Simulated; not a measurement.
# The substitutional impurity Nb_Si in SiO2 (P3_121) at charge 0, part 2 of 2

Wanted: the geometry of Nb_Si at charge 0 in SiO2 (P3_121), and the states that it brings. We take a cell of 72 host atoms with 1 Si taken out and 1 Nb put in.

Plane-wave PAW DFT, r2SCAN; relaxation and single points of a defect supercell.

So far: The structure; Relaxation, r2SCAN.

## 3. Single point on the relaxed structure

Level of this step: plane-wave PAW DFT, r2SCAN; single point of a neutral defect supercell on the structure relaxed with r2SCAN; PAW set soft_1.

Defect states can disperse in a cell of this size, so the energy is taken again at a 2×2×2 shifted mesh, on the relaxed structure. This run also reports how far each state near the gap is spread, and the spin density at the nuclei.

The sampling is now a 2×2×2 shifted mesh.

Contents of q0_M1.point/input.yaml:

```yaml
crystal:
  checkpoint: "../q0_M1.relax.run"
  host: checkpoint
basis:
  ecutwfc: 500
  xc_grid: 2
hamiltonian:
  xc: r2scan
  pseudopotentials: { kind: paw, paw: { folder: soft_1 } }
kpoints:
  mp_grid: { grid: [2, 2, 2], shift: [0.5, 0.5, 0.5] }
magnetization:
  spin_polarized: true
  initial_magnetization: 1
  spin_locking: { lock_magnetization: hard }
scf:
  occupations: { method: fermi_dirac, width: 0.01 }
  max_iter: 80
output:
  forces: true
  eigenvalues: true
  charged_corrections:
    epsilon: [2.49, 2.49, 2.52]
    static_epsilon: [4.64, 4.64, 4.86]
    defect_position: [0.265514, 0.265514, 0.5]
  eigenstates: { localisation: true }
  populations: true
  efg: {}
checkpoint:
  read: "../q0_M1.relax.run"
  write: "../q0_M1.point.run"
  compress: false
  write_wavefunctions: false
  write_every: 100000
```

The run is started by

```sh
$ dft run input.yaml --threads 4 --pin off --max-ram 15073MiB --backend cpu --events-out ev --progress --plain --runs-dir out
```

Numbers of over 12 decimals in the logs are rounded to 6 here.

The log of the run:

```text
[...]
crystal.checkpoint: the structure is that of <dir>, a `relax` run, at its step 8: its result, under r2scan at a charge of 0 e; 72 atoms read, 1 with a starting moment; crystal.structure_sha256 for this input is
Nb: output.efg is read without spin–orbit coupling, which moves field gradients at and beside such atoms by some per cent and up to a factor of two; PAW files take it under magnetization.noncollinear and magnetization.spin_orbit
[...]
Crystal: 72 atoms, lattice volume = 908.797 Å³
Basis set: ecut = 500 eV, 23025 PW (Γ), exchange–correlation on 144×144×160 points (8 copies of the dense FFT grid, shifted against one another)
Bands: 269, of which v1, the nominal top of the filled ones, is band 197 counted from 1 (196 counted from 0)
Symmetry: 1 space group operations
[...]
k-points: 4 of 8 (time reversal used)
[...]
Stability of the state it starts from, as read at its close in the collinear treatment: not read, because the mixer in use, unlike msr1, does not test its closes by its own steps (another_mixer); its run was given moments
Starting moments: Σ|m| = 1 μB on 1 of 72 sites; this step starts from the density that it was given
[...]
SCF iter   5: F=-46644.053296 eV  HF=-46644.053296 eV  |F-HF|=9.86e-9  |Δ(HF+E_count)|=   4.80e-8  Δρ=1.26e-6 (↑1.26e-6 ↓1.20e-6)  dr2=5.24e-8  dr2_τ=4.43e-10  dr2_m=2.89e-10  M=1.000 μB ∫|m|=1.068 μB  ethr=2.54e-11  ⟨swp⟩=7.8  Hψ=7961  notcnv=0
SCF 1 converged in 5 iterations: F = -46644.053296 eV  dr2 = 5.24e-8
[...]
this state was not tested for a lower state beside it, because the mixer in use, unlike msr1, does not test its closes by its own steps (another_mixer; see scf.mixing.algorithm and scf.lower_state_search)
SCF converged after 5 iterations
Magnetization: 1.0000 μB (197.0000 up, 196.0000 down)
Absolute magnetization: 1.0750 μB (∫|ρ↑−ρ↓|, with the PAW one-centre terms)
[...]
Per-site moments (μB) at R_I (Å): [(-1.3570084041432768e-6, 0.666732), (0.000642938, 0.662619), (8.341808573125633e-5, 0.664122), [... 69 left out ...]
Free energy (F): -46644.053296 eV
[...]
Internal energy: -46644.053296 eV  (E = F + TS)
E sigma→0 (E₀):  -46644.053296 eV
Fermi energy:    7.207557 (↑ 7.207557, ↓ 5.201413) eV
[...]
--- Forces (eV/Å), atoms counted from 1 ---
  atom   1  Si    -0.00117717    -0.00197312     0.00025551
  atom   2  Si    -0.00239209    -0.00155175    -0.00452823
  [... 1 atom left out ...]
  atom   4  O      0.00109140    -0.00572047     0.00752451
  [... 4 atoms left out ...]
  atom   9  O      0.00206859     0.00074505     0.00534172
  atom  10  Nb    -0.00345608    -0.00386053    -0.00136321
  [... 1 atom left out ...]
  atom  12  Si     0.00023024    -0.00342752     0.00381172
  [... 1 atom left out ...]
  atom  14  O     -0.00053606     0.00079697    -0.00284529
  [... 1 atom left out ...]
  atom  16  O     -0.00477968     0.00015261    -0.00813941
  [... 13 atoms left out ...]
  atom  30  Si    -0.00346346    -0.00356584     0.00346982
  [... 7 atoms left out ...]
  atom  38  Si    -0.00008391    -0.00429392    -0.00568197
  [... 6 atoms left out ...]
  atom  45  O     -0.00036955     0.00064780     0.00092480
  [... 27 atoms left out ...]
  max |Σ_I F_I| component: 1.37e-3 eV/Å
--- PAW observables at the nuclei: V_zz in 10²¹ V/m², potentials from the cell's mean, atoms counted from 1 ---
  [... 2 lines on atoms farther from the defect left out ...]
  atom   2  Si V_zz =    -1.029241   η = 0.3263   by run symmetry: allowed
            electrostatic potential = -1354.607727 V   contact ρ = 12845.673758 e/Å³   contact ρ_s (e/Å³): all electrons +0.018114, valence +0.018732
  [... 2 lines on atoms farther from the defect left out ...]
  atom   4  O  V_zz =    +5.567622   η = 0.7306   by run symmetry: allowed
[...]
atom   9  O  V_zz =    +5.465268   η = 0.4864   by run symmetry: allowed
[...]
atom  10  Nb V_zz =    +5.904500   η = 0.2389   by run symmetry: allowed
[...]
atom  12  Si V_zz =    -1.027730   η = 0.3223   by run symmetry: allowed
[...]
atom  14  O  V_zz =    +5.455342   η = 0.4861   by run symmetry: allowed
[...]
atom  16  O  V_zz =    +5.565967   η = 0.7313   by run symmetry: allowed
[...]
atom  30  Si V_zz =    +1.050603   η = 0.9354   by run symmetry: allowed
[...]
atom  38  Si V_zz =    +1.053820   η = 0.9274   by run symmetry: allowed
[...]
atom  45  O  V_zz =    +8.738063   η = 0.2060   by run symmetry: allowed
[...]
--- Band table (eV; the first three rows and the last of 8) ---
[...]
[... further k-points left out ...]
--- Löwdin populations: 72 sites ---
  site symbol       q [e]    m [muB]
     0     Si      2.1984     0.0001
     1     Si      2.2312     0.0031
  [... 1 atom left out ...]
     3      O      6.7212     0.0280
  [... 4 atoms left out ...]
     8      O      6.7095     0.0165
     9     Nb     11.4208     0.8515
  [... 1 atom left out ...]
    11     Si      2.2312     0.0031
  [... 1 atom left out ...]
    13      O      6.7095     0.0164
  [... 1 atom left out ...]
    15      O      6.7213     0.0280
  [... 13 atoms left out ...]
    29     Si      2.2317     0.0083
  [... 7 atoms left out ...]
    37     Si      2.2316     0.0083
  [... 6 atoms left out ...]
    44      O      6.7938    -0.0001
  [... 27 atoms left out ...]
  spilling = 0.013169 (of n_electrons = 393.000000)
```

It took 86 s on 4 threads of Intel Xeon 6975P-C (Granite Rapids), shared host; peak memory 6.3 GiB; 5.5 min of CPU time.

Under r2SCAN at a 2×2×2 shifted mesh the largest force component on this structure is 0.01 eV/Å.

From eigenstates.tsv, first k-point; energies on the run's zero. The participation number counts the atoms that a state is spread over, of 72; bands count from 0.

```tsv
spin	band	energy (eV)	occupation	participation	largest share on	share
down	190	2.095	1.00	38.0	O16	0.05
down	191	2.134	1.00	35.3	O52	0.06
down	192	2.164	1.00	42.7	O44	0.04
down	193	2.183	1.00	36.6	O35	0.05
down	194	2.202	1.00	38.6	O23	0.05
down	195	2.216	1.00	36.3	O54	0.05
down	196	8.159	0.00	2.2	Nb10	0.66
down	197	8.835	0.00	2.3	Nb10	0.65
down	198	9.062	0.00	2.6	Nb10	0.61
down	199	9.278	0.00	2.6	Nb10	0.60
down	200	9.706	0.00	64.5	Nb10	0.04
up	191	2.125	1.00	35.4	O52	0.06
up	192	2.159	1.00	42.0	O53	0.04
up	193	2.176	1.00	37.4	O5	0.05
up	194	2.194	1.00	38.0	O25	0.05
up	195	2.208	1.00	35.5	O49	0.06
up	196	6.734	1.00	2.3	Nb10	0.64
up	197	7.680	0.00	2.2	Nb10	0.65
up	198	8.759	0.00	2.5	Nb10	0.61
up	199	9.105	0.00	2.6	Nb10	0.60
up	200	9.641	0.00	6.7	Nb10	0.36
up	201	9.693	0.00	19.9	Nb10	0.19
```

Under r2SCAN at the first k-point of a 2×2×2 shifted mesh, the highest filled state is spin up, spread over 2 of 72 atoms, and the lowest empty one, 0.95 eV above it, is spin up, spread over 2 of 72 atoms.

Löwdin populations of the atoms near the centre, and their excess over far atoms of the same element, which can also hold differences between inequivalent host sites (the log counts sites from 0):

```tsv
atom	distance from the centre (Å)	electrons	excess
Nb10	0.16	11.421	-
O16	1.83	6.721	-0.070
O4	1.85	6.721	-0.070
O14	1.97	6.710	-0.081
O9	1.98	6.710	-0.081
Si12	3.14	2.231	0.031
Si2	3.15	2.231	0.031
Si30	3.30	2.232	0.032
```

The largest moments in the atoms' spheres: Nb10 0.40, O4 0.02, O16 0.02, O9 0.01, O14 0.01, Si38 0.00 μB.

Contact couplings A = (2/3) μ0 ge μB gN μN ρs / (2S h), for each element's most abundant magnetic isotope:

```tsv
atom	isotope	distance from the centre (Å)	contact spin density (e/Å³)	A (MHz)
Si38	29Si	3.32	0.105	-13.8
Si30	29Si	3.30	0.105	-13.8
O9	17O	1.98	0.0904	-8.1
O14	17O	1.97	0.0897	-8.1
O8	17O	3.64	0.0410	-3.7
O15	17O	3.62	0.0408	-3.7
Nb10	93Nb	0.16	0.0205	3.3
Si2	29Si	3.15	0.0181	-2.4
Si12	29Si	3.14	0.0174	-2.3
O16	17O	1.83	0.0190	-1.7
```

## 4. Summary of results

```json
{
 "charge": "0",
 "total moment": "1.00 μB, locked in the input",
 "energy gained in the first finished relaxation of this state as set up": "12.11 eV, from the randomly displaced start",
 "largest displacement from the ideal sites": "0.41 Å",
 "neighbours of Nb10": "O 1.89, O 1.89, O 1.91, O 1.91, Si 3.22, Si 3.22, Si 3.26, Si 3.27 Å",
 "move of Nb10 off its site": "0.16 Å",
 "highest filled state at the first k-point": "spin up, spread over 2 of 72 atoms",
 "lowest empty state at the first k-point": "0.95 eV above it, spin up, spread over 2 of 72 atoms",
 "largest contact hyperfine coupling": "-13.8 MHz (29Si, Si38)"
}
```

**Reading.** At charge 0 the cell relaxes by 12.11 eV from its start (a figure that depends in part on that start) in its first finished relaxation; after the last one (r2SCAN) atoms stand up to 0.41 Å from the ideal sites; at the first k-point the highest filled state is spread over 2 of 72 atoms and the lowest empty one lies 0.95 eV above it. The energy fell by 12.106 eV from the randomly displaced start; against the sites as typed, O14 ends farthest off, by 0.41 Å, once the mean shift is taken out. Limits: r2SCAN makes the gap too small and tends to spread out bound carriers.

[Logs are printed without paths, hosts, clocks, repeated set-up lines and the standing remarks that a program may print on its own settings, such as how far it seeks lower states.]

[Hosts, paths, dates, database ids (printed as entryN), source tags and the programs' standing remarks are cut or masked in the printed files.]

[A defect's name tells the site on which it was built; relaxed atoms can leave that site.]

[For some hosts the program warned that the k-mesh of the response run may be too coarse for force constants and the static dielectric constant; such warnings are not shown here.]
